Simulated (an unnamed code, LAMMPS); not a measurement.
# An extra electron or hole in a frame of liquid (Rb,Cs)F from 990 K (72 atoms)

Aim: add and remove one electron in a frame of liquid (Rb,Cs)F from 990 K (72 atoms), with atoms held and relaxed, and read trapping energy and localisation.

Main program and level: unnamed code; Kohn-Sham DFT, revPBE, PAW (set soft_2), plane waves.

## 1. Starting point

The cell holds 72 atoms: 18 Rb, 18 Cs and 36 F. Cell: a = 13.496 Å, b = 13.496 Å, c = 13.496 Å, α = 90.0°, β = 90.0°, γ = 90.0°. 72 atoms (18 Rb, 18 Cs, 36 F) placed at random at 3.12 g/cm³, melted at 1800 K for 10 ps at fixed volume with the Lennard-Jones and Coulomb ion parameters for SPC/E (Joung and Cheatham, J. Phys. Chem. B 112, 9020 (2008)), full charges. Snapshot at the end of a hold of 20 ps at 990 K and fixed volume.

Limits known from the start: The starting topology of bonds comes from the classical model, and needn't be the one that DFT or experiment would give. The ion parameters were fitted for water, not for melts, so the starting structure of this cell may lie well off the real melt's. The Brillouin zone is sampled at Γ only, in a cell whose shortest periodic width is 13 Å. Spin–orbit coupling is left out, which matters for the levels of the heavy elements. The liquid is relaxed first, so the results are those of a frozen frame at zero temperature.

## 2. Single point at the start

A single point comes first, to see the forces before anything moves.

Contents of input.yaml:

```yaml
crystal:
  lattice:
    - [13.4964, 0.0, 0.0]
    - [0.0, 13.4964, 0.0]
    - [0.0, 0.0, 13.4964]
  atoms:
    - { symbol: Rb, position: [0.56669, 0.90281, 0.82706] }
    - { symbol: Rb, position: [0.29905, 0.69078, 0.45422] }
    - { symbol: Rb, position: [0.86227, 0.12868, 0.37603] }
    - { symbol: Rb, position: [0.62275, 0.54916, 0.15615] }
    - { symbol: Rb, position: [0.19575, 0.34754, 0.53397] }
    - { symbol: Rb, position: [0.22696, 0.07676, 0.43618] }
    - { symbol: Rb, position: [0.73539, 0.46774, 0.4568] }
    - { symbol: Rb, position: [0.39613, 0.12975, 0.77602] }
    - { symbol: Rb, position: [0.10086, 0.89801, 0.27214] }
    - { symbol: Rb, position: [0.56508, 0.83716, 0.12387] }
    - { symbol: Rb, position: [0.25825, 0.32973, 0.99822] }
    - { symbol: Rb, position: [0.24321, 0.6111, 0.16421] }
    - { symbol: Rb, position: [0.39415, 0.3816, 0.30625] }
    - { symbol: Rb, position: [0.45984, 0.49277, 0.65559] }
    - { symbol: Rb, position: [0.13237, 0.11282, 0.15392] }
    - { symbol: Rb, position: [0.32717, 0.70033, 0.78196] }
    - { symbol: Rb, position: [0.67695, 0.74825, 0.54714] }
    - { symbol: Rb, position: [0.96191, 0.76893, 0.70811] }
    - { symbol: Cs, position: [0.42654, 0.13063, 0.11047] }
    - { symbol: Cs, position: [0.89566, 0.03985, 0.97174] }
    - { symbol: Cs, position: [0.50868, 0.93798, 0.48667] }
    - { symbol: Cs, position: [0.5541, 0.225, 0.49585] }
    - { symbol: Cs, position: [0.48322, 0.45206, 0.94728] }
    - { symbol: Cs, position: [0.04808, 0.30579, 0.24042] }
    - { symbol: Cs, position: [0.81991, 0.39462, 0.73998] }
    - { symbol: Cs, position: [0.22052, 0.92546, 0.67261] }
    - { symbol: Cs, position: [0.9811, 0.72799, 0.06075] }
    - { symbol: Cs, position: [0.67788, 0.18626, 0.97747] }
    - { symbol: Cs, position: [0.13852, 0.13934, 0.7632] }
    - { symbol: Cs, position: [0.82264, 0.0794, 0.6856] }
    - { symbol: Cs, position: [0.74378, 0.61642, 0.85862] }
    - { symbol: Cs, position: [0.80048, 0.77466, 0.29038] }
    - { symbol: Cs, position: [0.18275, 0.93459, 0.97509] }
    - { symbol: Cs, position: [0.1167, 0.51786, 0.83645] }
    - { symbol: Cs, position: [0.05592, 0.60194, 0.43186] }
    - { symbol: Cs, position: [0.9145, 0.37414, 0.00626] }
    - { symbol: F, position: [0.54632, 0.71679, 0.9352] }
    - { symbol: F, position: [0.89483, 0.93759, 0.42243] }
    - { symbol: F, position: [0.48174, 0.73914, 0.61732] }
    - { symbol: F, position: [0.35854, 0.91079, 0.8253] }
    - { symbol: F, position: [0.84365, 0.18774, 0.84138] }
    - { symbol: F, position: [0.77077, 0.26781, 0.4975] }
    - { symbol: F, position: [0.27409, 0.24717, 0.17666] }
    - { symbol: F, position: [0.0114, 0.91951, 0.09951] }
    - { symbol: F, position: [0.27044, 0.13852, 0.61097] }
    - { symbol: F, position: [0.61012, 0.06941, 0.63499] }
    - { symbol: F, position: [0.15139, 0.72375, 0.60823] }
    - { symbol: F, position: [0.25204, 0.88432, 0.43779] }
    - { symbol: F, position: [0.8929, 0.20558, 0.14773] }
    - { symbol: F, position: [0.0343, 0.29645, 0.66413] }
    - { symbol: F, position: [0.43966, 0.12796, 0.34546] }
    - { symbol: F, position: [0.4464, 0.26068, 0.89585] }
    - { symbol: F, position: [0.74658, 0.78913, 0.73999] }
    - { symbol: F, position: [0.40417, 0.47594, 0.14576] }
    - { symbol: F, position: [0.64882, 0.98537, 0.01691] }
    - { symbol: F, position: [0.68855, 0.39032, 0.98644] }
    - { symbol: F, position: [0.8343, 0.66065, 0.46682] }
    - { symbol: F, position: [0.18216, 0.45092, 0.34557] }
    - { symbol: F, position: [0.31457, 0.48303, 0.85204] }
    - { symbol: F, position: [0.39123, 0.38854, 0.50794] }
    - { symbol: F, position: [0.26207, 0.96639, 0.14705] }
    - { symbol: F, position: [0.03451, 0.96147, 0.76762] }
    - { symbol: F, position: [0.20152, 0.13586, 0.94116] }
    - { symbol: F, position: [0.12739, 0.70258, 0.28606] }
    - { symbol: F, position: [0.06867, 0.13605, 0.34916] }
    - { symbol: F, position: [0.61905, 0.84444, 0.33663] }
    - { symbol: F, position: [0.09319, 0.4605, 0.04988] }
    - { symbol: F, position: [0.923, 0.53553, 0.8473] }
    - { symbol: F, position: [0.57934, 0.5039, 0.33178] }
    - { symbol: F, position: [0.65823, 0.50313, 0.67542] }
    - { symbol: F, position: [0.14927, 0.71851, 0.92286] }
    - { symbol: F, position: [0.78632, 0.65937, 0.12813] }
kpoints:
  mp_grid: { grid: [1, 1, 1] }
hamiltonian:
  xc: revpbe
scf:
  occupations: { method: fermi_dirac, width: 0.025 }
output:
  forces: true
```

Started as:

```sh
> dft run input.yaml --threads 4 --pin off --max-ram 12288MiB --backend cpu --events-out ev --progress --plain --runs-dir out
```

Numbers of over 12 decimals in the logs are rounded to 6 here.

Output:

```text
[...]
Pseudopotentials: kind: paw
Pseudopotential: Rb, paw, valence charge 9, recommended cutoff 420 eV (normal), Rb.paw
Pseudopotential: Cs, paw, valence charge 9, recommended cutoff 420 eV (normal), Cs.paw
Pseudopotential: F, paw, valence charge 7, recommended cutoff 420 eV (normal), F.paw
[... 5 lines on functional and potentials left out ...]
Crystal: 72 atoms, lattice volume = 2458.407 Å³
Basis set: ecut = 420 eV, 47937 PW (Γ), exchange–correlation on 192×192×192 points (8 copies of the dense FFT grid, shifted against one another)
Bands: 360, of which v1, the nominal top of the filled ones, is band 288 counted from 1 (287 counted from 0)
Symmetry: 1 space group operations
Space group: P1 (ITA 1), of the structure as read, at distance tolerance 1.3e-4 Å
k-points: 1
[... 10 lines on functional and potentials left out ...]
Initial density: superposition of atomic densities (neutral atoms: chi_scale 0, normalization atom), corrected by the library's trained network
Initial wavefunctions: pseudopotential atomic-orbital guess
[...]
SCF iter   1: F=—  HF=-190328.920562 eV  |F-HF|=—  |Δ(HF+E_count)|=         —  Δρ=2.77e-3  dr2=2.38e-1  ethr=1.77e-3  ⟨swp⟩=7.0  Hψ=1663  notcnv=0  defer=56
preconditioner: auto → Resta (q_TF=auto, 2.142 Å⁻¹)  ε∞=3.1  [insulator: Δε(μ)=3.317 eV  Ē_g=10.785 eV  σ=0.025 eV  W_gap=1.00  n_scr=436 (ndim 8)  ℏωp=15.6 eV  f_vac=0.266  D(μ)=0.00/eV (n_scr^D=0)  ε∞_Penn≈3.1]
SCF iter   2: F=—  HF=-190328.887031 eV  |F-HF|=—  |Δ(HF+E_count)|=   3.35e-2  Δρ=1.62e-3  dr2=4.97e-2  ethr=4.12e-5  ⟨swp⟩=2.0  Hψ=673  notcnv=0  defer=67
SCF iter   3: F=—  HF=-190328.882871 eV  |F-HF|=—  |Δ(HF+E_count)|=   4.16e-3  Δρ=6.11e-4  dr2=1.99e-2  ethr=8.63e-6  ⟨swp⟩=2.0  Hψ=551  notcnv=0  defer=40
automatic band count: iteration 3 solves 333 bands in place of 360: the levels show a gap, and the empty bands left out lie too high to hold charge; the band table lists the bands solved (type scf.n_extra_bands for more)
SCF iter   4: F=—  HF=-190328.879898 eV  |F-HF|=—  |Δ(HF+E_count)|=   2.97e-3  Δρ=1.67e-4  dr2=1.13e-3  ethr=3.45e-6  ⟨swp⟩=3.0  Hψ=515  notcnv=0  defer=40
SCF iter   5: F=—  HF=-190328.879758 eV  |F-HF|=—  |Δ(HF+E_count)|=   1.39e-4  Δρ=1.85e-4  dr2=5.66e-4  ethr=1.97e-7  ⟨swp⟩=2.0  Hψ=568  notcnv=0  defer=40
[...]
SCF iter   9: F=—  HF=-190328.879913 eV  |F-HF|=—  |Δ(HF+E_count)|=   3.72e-7  Δρ=1.87e-6  dr2=1.00e-7  ethr=3.28e-10  ⟨swp⟩=2.0  Hψ=563  notcnv=0  defer=40
SCF iter  10: F=-190328.879913 eV  HF=-190328.879913 eV  |F-HF|=6.43e-9  |Δ(HF+E_count)|=   2.47e-8  Δρ=6.34e-7  dr2=1.02e-8  ethr=1.74e-11  ⟨swp⟩=4.0  Hψ=914  notcnv=0
SCF 1 converged in 10 iterations: F = -190328.879913 eV  dr2 = 1.02e-8
[...]
SCF converged after 10 iterations
Free energy (F): -190328.879913 eV
Harris-Foulkes:  -190328.879913 eV  (|F-HF|=6.43e-9)
Internal energy: -190328.879913 eV  (E = F + TS)
E sigma→0 (E₀):  -190328.879913 eV
Fermi energy:    3.399533 eV
--- Per-component energies (eV) ---
[...]
Σ components = -190328.879913   (vs F -190328.879913, Δ=0.00e0)
--- Forces (eV/Å), atoms counted from 1 ---
  atom   1  Rb     0.21495954    -0.60390884    -0.02053881
  atom   2  Rb     0.14831983     0.54794438     0.17199535
  atom   3  Rb     0.08017357    -0.28764459    -0.02606514
  atom   4  Rb    -0.01988356    -0.16198435    -0.21166336
[...]
atom  72  F      0.01081743    -0.14394938    -0.38968203
  max |Σ_I F_I| component: 1.84e-5 eV/Å
```

The job ended after 19 s (4 threads of Intel Xeon at 2.80GHz (Skylake/Cascade Lake), shared host; peak memory 2.8 GiB; 70 s of CPU time).

The column dr2 measures how far the density is from self-consistency, as an energy; F and HF (Harris–Foulkes) agree once it is small.

The r.m.s. force at the start is 0.36 eV/Å.

## 3. Relaxation

The atoms are relaxed in the fixed cell, aiming at the force tolerance of the input.

Contents of input.yaml:

```yaml
crystal:
  lattice:
    - [13.4964, 0.0, 0.0]
    - [0.0, 13.4964, 0.0]
    - [0.0, 0.0, 13.4964]
  atoms:
    [... the 72 atom lines of step 2 ...]
kpoints:
  mp_grid: { grid: [1, 1, 1] }
hamiltonian:
  xc: revpbe
scf:
  occupations: { method: fermi_dirac, width: 0.025 }
output:
  forces: true
relax:
  f_tol: 0.06
  max_steps: 150
```

Output:

```text
[...]
Crystal: 72 atoms, lattice volume = 2458.407 Å³
Basis set: ecut = 420 eV, 47937 PW (Γ), exchange–correlation on 192×192×192 points (8 copies of the dense FFT grid, shifted against one another)
Bands: 360, of which v1, the nominal top of the filled ones, is band 288 counted from 1 (287 counted from 0)
Symmetry: 1 space group operations
[...]
k-points: 1
[...]
SCF iter   1: F=—  HF=-190328.920561 eV  |F-HF|=—  |Δ(HF+E_count)|=         —  Δρ=2.77e-3  dr2=2.38e-1  ethr=1.77e-3  ⟨swp⟩=7.0  Hψ=1663  notcnv=0  defer=56
[...]
SCF iter   7: F=-190328.879912 eV  HF=-190328.879913 eV  |F-HF|=8.05e-7  |Δ(HF+E_count)|=   5.74e-6  Δρ=1.01e-5  dr2=3.06e-6  ethr=6.21e-9  ⟨swp⟩=3.0  Hψ=940  notcnv=0
SCF 1 converged in 7 iterations: F = -190328.879912 eV  dr2 = 3.06e-6
[...]
relax step   1: F+E_penalty+E_count = -190328.87991222 eV  Δ(F+E_penalty+E_count) = +0.000e0 eV  max|allowed force component| = 1.495e0 eV/Å  Δτ_max = 0.0000 Å  (7 SCF iters, dr2 threshold 9.00e-5 eV, accepted)
[...]
relax step   2: F+E_penalty+E_count = -190331.26478963 eV  Δ(F+E_penalty+E_count) = -2.385e0 eV  max|allowed force component| = 6.560e-1 eV/Å  Δτ_max = 0.1950 Å  (7 SCF iters, dr2 threshold 1.00e-4 eV, accepted)
[...]
relax step   3: F+E_penalty+E_count = -190333.07153292 eV  Δ(F+E_penalty+E_count) = -1.807e0 eV  max|allowed force component| = 4.504e-1 eV/Å  Δτ_max = 0.1949 Å  (7 SCF iters, dr2 threshold 2.69e-5 eV, accepted)
relax step   4: F+E_penalty+E_count = -190334.04740640 eV  Δ(F+E_penalty+E_count) = -9.759e-1 eV  max|allowed force component| = 3.776e-1 eV/Å  Δτ_max = 0.1974 Å  (7 SCF iters, dr2 threshold 3.90e-5 eV, accepted)
relax step   5: F+E_penalty+E_count = -190334.70730547 eV  Δ(F+E_penalty+E_count) = -6.599e-1 eV  max|allowed force component| = 2.556e-1 eV/Å  Δτ_max = 0.1953 Å  (7 SCF iters, dr2 threshold 6.72e-5 eV, accepted)
relax step   6: F+E_penalty+E_count = -190335.12741943 eV  Δ(F+E_penalty+E_count) = -4.201e-1 eV  max|allowed force component| = 1.571e-1 eV/Å  Δτ_max = 0.1928 Å  (7 SCF iters, dr2 threshold 2.99e-5 eV, accepted)
relax step   7: F+E_penalty+E_count = -190335.45418961 eV  Δ(F+E_penalty+E_count) = -3.268e-1 eV  max|allowed force component| = 1.173e-1 eV/Å  Δτ_max = 0.2000 Å  (7 SCF iters, dr2 threshold 9.33e-6 eV, accepted)
relax step   8: F+E_penalty+E_count = -190335.73179351 eV  Δ(F+E_penalty+E_count) = -2.776e-1 eV  max|allowed force component| = 9.183e-2 eV/Å  Δτ_max = 0.1951 Å  (7 SCF iters, dr2 threshold 5.19e-6 eV, accepted)
relax step   9: F+E_penalty+E_count = -190335.89286245 eV  Δ(F+E_penalty+E_count) = -1.611e-1 eV  max|allowed force component| = 1.083e-1 eV/Å  Δτ_max = 0.1956 Å  (8 SCF iters, dr2 threshold 4.70e-6 eV, accepted)
relax step  10: F+E_penalty+E_count = -190336.02986794 eV  Δ(F+E_penalty+E_count) = -1.370e-1 eV  max|allowed force component| = 1.049e-1 eV/Å  Δτ_max = 0.1960 Å  (8 SCF iters, dr2 threshold 7.19e-6 eV, accepted)
relax step  11: F+E_penalty+E_count = -190336.14122960 eV  Δ(F+E_penalty+E_count) = -1.114e-1 eV  max|allowed force component| = 1.087e-1 eV/Å  Δτ_max = 0.1982 Å  (8 SCF iters, dr2 threshold 1.03e-5 eV, accepted)
relax step  12: F+E_penalty+E_count = -190336.21175852 eV  Δ(F+E_penalty+E_count) = -7.053e-2 eV  max|allowed force component| = 8.784e-2 eV/Å  Δτ_max = 0.1910 Å  (7 SCF iters, dr2 threshold 1.11e-5 eV, accepted)
relax step  13: F+E_penalty+E_count = -190336.28011412 eV  Δ(F+E_penalty+E_count) = -6.836e-2 eV  max|allowed force component| = 3.524e-2 eV/Å  Δτ_max = 0.2000 Å  (8 SCF iters, dr2 threshold 5.04e-6 eV, accepted)
relax step  14: F+E_penalty+E_count = -190336.28011421 eV  Δ(F+E_penalty+E_count) = -8.725e-8 eV  max|allowed force component| = 3.522e-2 eV/Å  Δτ_max = 0.0000 Å  (3 SCF iters, accepted)
relax step  15: F+E_penalty+E_count = -190336.30475571 eV  Δ(F+E_penalty+E_count) = -2.464e-2 eV  max|allowed force component| = 6.231e-2 eV/Å  Δτ_max = 0.1926 Å  (9 SCF iters, accepted)
relax step  16: F+E_penalty+E_count = -190336.31747156 eV  Δ(F+E_penalty+E_count) = -1.272e-2 eV  max|allowed force component| = 3.482e-2 eV/Å  Δτ_max = 0.0852 Å  (7 SCF iters, dr2 threshold 3.88e-6 eV, accepted)
relax step  17: F+E_penalty+E_count = -190336.31747255 eV  Δ(F+E_penalty+E_count) = -9.902e-7 eV  max|allowed force component| = 3.484e-2 eV/Å  Δτ_max = 0.0000 Å  (3 SCF iters, accepted)
relax step  18: F+E_penalty+E_count = -190336.33442347 eV  Δ(F+E_penalty+E_count) = -1.695e-2 eV  max|allowed force component| = 3.439e-2 eV/Å  Δτ_max = 0.1395 Å  (8 SCF iters, accepted)
[...]
relax step  19: F+E_penalty+E_count = -190336.35504520 eV  Δ(F+E_penalty+E_count) = -2.062e-2 eV  max|allowed force component| = 4.291e-2 eV/Å  Δτ_max = 0.1937 Å  (9 SCF iters, accepted)
SCF converged after 9 iterations
Free energy (F): -190336.355045 eV
[...]
Internal energy: -190336.355045 eV  (E = F + TS)
E sigma→0 (E₀):  -190336.355045 eV
Fermi energy:    2.914514 eV
[...]
--- Forces (eV/Å), atoms counted from 1 ---
  atom   1  Rb     0.00656274     0.00601741    -0.00174026
  atom   2  Rb    -0.00535166    -0.00186632    -0.00385524
  atom   3  Rb    -0.00803609    -0.01740193     0.00217264
  atom   4  Rb    -0.00591826     0.01607157     0.03546986
  atom   5  Rb    -0.00255113     0.00448529     0.02593037
  atom   6  Rb     0.00682273     0.00884570    -0.02055454
  atom   7  Rb    -0.00053935     0.01118936    -0.01153227
  atom   8  Rb    -0.03143687    -0.01072489    -0.00010130
  atom   9  Rb    -0.00966677     0.02112278     0.01138899
  atom  10  Rb     0.00274766     0.02054919    -0.00435147
  atom  11  Rb     0.03913906     0.01128247    -0.00521617
  atom  12  Rb    -0.02148835    -0.01996556     0.00836745
  atom  13  Rb    -0.00908950    -0.00877852    -0.00450772
  atom  14  Rb     0.00057313     0.01246135    -0.00612120
[...]
atom  71  F     -0.00161688    -0.00016533    -0.00800430
  atom  72  F      0.01589517     0.00127912     0.00381846
  max |Σ_I F_I| component: 7.81e-6 eV/Å
--- Relaxed structure (19 steps of the walk, 19 accepted, 0 SCFs on fresh bases) ---
  F+E_penalty+E_count = -190336.35504520 eV   max|allowed force component| = 4.291e-2 eV/Å
  atoms:
    - { symbol: Rb, position: [0.575176, 0.909932, 0.808070] }
    - { symbol: Rb, position: [0.285181, 0.676482, 0.489340] }
    - { symbol: Rb, position: [0.885589, 0.148229, 0.361262] }
    - { symbol: Rb, position: [0.625216, 0.549147, 0.182156] }
[...]
- { symbol: F, position: [0.759114, 0.698483, 0.094908] }
```

Elapsed: 4.9 min, on 4 threads; peak memory 2.8 GiB; 18 min of CPU time.

The relaxation converged after 19 steps, 7.48 eV below its start, with a largest force component of 0.043 eV/Å.

(Part 1 of 4 ends here.)

[Logs are printed without paths, hosts, clocks, repeated set-up lines and the standing remarks that a program may print on its own settings, such as how far it seeks lower states.]

[Hosts, paths, dates, database ids (printed as entryN), source tags and the programs' standing remarks are cut or masked in the printed files.]
